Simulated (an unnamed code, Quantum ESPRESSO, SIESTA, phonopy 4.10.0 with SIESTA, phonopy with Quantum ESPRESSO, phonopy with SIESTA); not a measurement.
# SnTe (F-43m): what a setting does to phonons from forces, part 2 of 2

Wanted: convergence of finite-displacement phonons of SnTe (F-43m).

Quantum ESPRESSO 7.5; DFT LDA, plane waves, GBRV ultrasoft pseudopotentials (first level; the others are named where they enter).

So far, highest optical zone-centre mode (no LO-TO term) (cm⁻¹): step 5 (force constants by phonopy, Quantum ESPRESSO LDA (own cell)) 118; step 7 (from forces to phonons, k mesh 13×13×13) 126; step 10 (force constants by phonopy, k mesh 3×3×3) 108; step 13 (force constants by phonopy, k mesh 5×5×5) 131; step 16 (force constants by phonopy, k mesh 8×8×8) 127.

**17. Side by side: Quantum ESPRESSO LDA GBRV ultrasoft 40 (own cell) and SIESTA LDA DZ, k 8x8x8 (continued)**

Optical modes, paired by symmetry label. Frequencies side by side, by row:

| q (reciprocal lattice) | mode | Quantum ESPRESSO LDA GBRV ultrasoft 40 (own cell) (cm⁻¹) | SIESTA LDA DZ, k 8x8x8 (cm⁻¹) |
| --- | --- | --- | --- |
| 0 0 0 | 4 | 117.6 | 127.3 |
| 0 0 0 | 5 | 117.6 | 127.3 |
| 0 0 0 | 6 | 117.6 | 127.3 |

The largest difference on the solved modes is 9.7 cm⁻¹, 8.3 % of the first level's highest frequency, on a mode that goes from 118 to 127 cm⁻¹.

**18. Forces on displaced atoms, k mesh 10×10×10**

The input, forces.py:

```python
import os
import numpy as np
from ase.io import read, write
from ase.units import Rydberg
from ase.calculators.siesta import Siesta
from ase.calculators.siesta.parameters import Species
from glob import glob

def calculator(label):
    return Siesta(label='siesta', directory=label, command='mpirun -n 4 siesta < PREFIX.fdf > PREFIX.out', xc='PW92', basis_set='DZ',
                  energy_shift=0.02 * Rydberg, mesh_cutoff=800 * Rydberg, spin='non-polarized', pseudo_path=os.path.abspath('pseudo'), symlink_pseudos=True,
                  species=[Species(symbol=e, basis_set='DZ', pseudopotential=e + '.psml') for e in ['Sn', 'Te']],
                  fdf_arguments={'kgrid.MonkhorstPack': ['10 0 0 0.0', '0 10 0 0.0', '0 0 10 0.0'], 'SCF.DM.Tolerance': 1e-6, 'MaxSCFIterations': 200, 'SCF.MustConverge': True,
                                 'ElectronicTemperature': '0.1 eV', 'SCF.Mixer.Weight': 0.2, 'SCF.Mixer.History': 8, 'Diag.ParallelOverK': True,
                                 'Grid.CellSampling': ['0.5 0.5 0.0', '0.5 0.0 0.5', '0.0 0.5 0.5']})

forces = []
for name in sorted(glob('POSCAR-*')):
    atoms = read(name, format='vasp')
    atoms.calc = calculator(name.replace('POSCAR', 'disp'))
    forces.append(atoms.get_forces())
    print(name, 'energy', round(atoms.get_potential_energy(), 6), 'eV  largest force', round(float(abs(forces[-1]).max()), 5), 'eV/A', flush=True)
np.save('forces.npy', np.array(forces))
```

The input, POSCAR:

```
Sn Te
 1.0000000000000000
    -3.4769182999999995    0.0000000000000000    3.4769182999999990
     0.0000000000000000    3.4769182999999959    3.4769182999999999
    -3.4769182999999995    3.4769182999999946    0.0000000000000000
 Sn  Te 
   1   1
Direct
 -0.0000000000000000  0.0000000000000000  0.0000000000000000
  0.7500000000000000  0.7500000000000002  0.7500000000000000
```

The input, displace.py:

```python
import phonopy
from phonopy.interface.calculator import read_crystal_structure, write_supercells_with_displacements

cell, info = read_crystal_structure('POSCAR', interface_mode='vasp')
ph = phonopy.Phonopy(cell, supercell_matrix=[1, 1, 1], primitive_matrix='P')
ph.generate_displacements(distance=0.02)
write_supercells_with_displacements('vasp', ph.supercell, ph.supercells_with_displacements)
ph.save('phonopy_disp.yaml')
print(len(ph.supercells_with_displacements), 'displaced supercells of', len(ph.supercell), 'atoms')
```

The run is started by

```console
$ python displace.py
$ python forces.py
```

The largest force component is 0.051 eV/Å.

**19. Force constants by phonopy, k mesh 10×10×10**

The input, phonons.py:

```python
import numpy as np
import phonopy

ph = phonopy.load('phonopy_disp.yaml', produce_fc=False, is_nac=False)
f = np.load('forces.npy')
ph.forces = f - f.mean(axis=1, keepdims=True)
ph.produce_force_constants()
ph.symmetrize_force_constants()
ph.run_qpoints([[0, 0, 0]])
print('THz', np.round(ph.qpoints.frequencies[0], 3))
ph.set_irreps([0, 0, 0], degeneracy_tolerance=0.05)
ph.show_irreps()
```

The run is started by

```console
$ python phonons.py
```

The highest optical mode goes from 118 cm⁻¹ in the first run to 126 cm⁻¹ in the same cell.

**20. Side by side: Quantum ESPRESSO LDA GBRV ultrasoft 40 (own cell) and SIESTA LDA DZ, k 10x10x10**

Worked out from the results:

```yaml
root_mean_square_difference: 8.22 cm⁻¹
largest_difference: 8.22 cm⁻¹
```

Optical modes, paired by symmetry label. Frequencies side by side, by row:

| q (reciprocal lattice) | mode | Quantum ESPRESSO LDA GBRV ultrasoft 40 (own cell) (cm⁻¹) | SIESTA LDA DZ, k 10x10x10 (cm⁻¹) |
| --- | --- | --- | --- |
| 0 0 0 | 4 | 117.6 | 125.8 |
| 0 0 0 | 5 | 117.6 | 125.8 |
| 0 0 0 | 6 | 117.6 | 125.8 |

The largest difference on the solved modes is 8.2 cm⁻¹, 7.0 % of the first level's highest frequency, on a mode that goes from 118 to 126 cm⁻¹.

**21. All levels side by side**

Results are set side by side.

Optical modes at the zone centre, no LO-TO term. Levels:

```csv
level,volume (Å³/atom),highest (cm⁻¹),median (cm⁻¹),lowest optical (cm⁻¹),imaginary modes
Quantum ESPRESSO LDA GBRV ultrasoft 40 (own cell),42.03,117.6,117.6,117.6,0
"SIESTA LDA DZ, k 13x13x13",42.03,126.3,126.3,126.3,0
"SIESTA LDA DZ, k 3x3x3",42.03,107.8,107.8,107.8,0
"SIESTA LDA DZ, k 5x5x5",42.03,131.2,131.2,131.2,0
"SIESTA LDA DZ, k 8x8x8",42.03,127.3,127.3,127.3,0
"SIESTA LDA DZ, k 10x10x10",42.03,125.8,125.8,125.8,0
```

The highest mode spans 107.8 to 131.2 cm⁻¹ over the rows.

**22. Summary of results**

```json
{"space group after relaxation": "F-43m", "highest and lowest optical mode, Quantum ESPRESSO LDA GBRV ultrasoft 40 (own cell)": "118 and 118 cm⁻¹", "highest and lowest optical mode, SIESTA LDA DZ, k 13x13x13": "126 and 126 cm⁻¹", "highest and lowest optical mode, SIESTA LDA DZ, k 3x3x3": "108 and 108 cm⁻¹", "highest and lowest optical mode, SIESTA LDA DZ, k 5x5x5": "131 and 131 cm⁻¹", "highest and lowest optical mode, SIESTA LDA DZ, k 8x8x8": "127 and 127 cm⁻¹", "highest and lowest optical mode, SIESTA LDA DZ, k 10x10x10": "126 and 126 cm⁻¹", "highest optical zone-centre mode (no LO-TO term) (first level)": "117.6 cm⁻¹"}
```

Beside k 13x13x13, k 10x10x10 holds all modes within the tolerance of 1 cm⁻¹, while k 3x3x3 moves one by 18.4 cm⁻¹. Against the plane-wave reference k 13x13x13 misses by 7.4 % of its highest frequency (root mean square), an offset that the series doesn't resolve (program, basis, potentials). With Quantum ESPRESSO LDA the optical modes of SnTe at the zone centre lie at 118 cm⁻¹, so it is stable at Γ. No row of the table has an imaginary mode at the zone centre; other wavevectors were not solved. All members share one cell. These are harmonic frequencies at zero temperature: anharmonic shifts and linewidths and thermal expansion are left out. Spin-orbit coupling is left out, which can matter for the heavy elements here. The functional closes or nearly closes the gap here, so the crystal was run with smearing as for a metal, whatever it is in nature. The unnamed code's run uses PAW files made for PBE under another functional. The structure comes from a database and need not be the phase that is stable at ambient conditions. The electrons are smeared by 0.1 eV in the forces, which acts like an electron temperature; in a metal or semimetal, modes can move by several per cent with it and with the k mesh.

[Host names and launcher messages were left out of these logs when they were recorded.]

[Logs are printed without paths, hosts, clocks, repeated set-up lines and the standing remarks that a program may print on its own settings, such as how far it seeks lower states.]

[Hosts, paths, dates, database ids (printed as entryN), source tags and the programs' standing remarks are cut or masked in the printed files.]
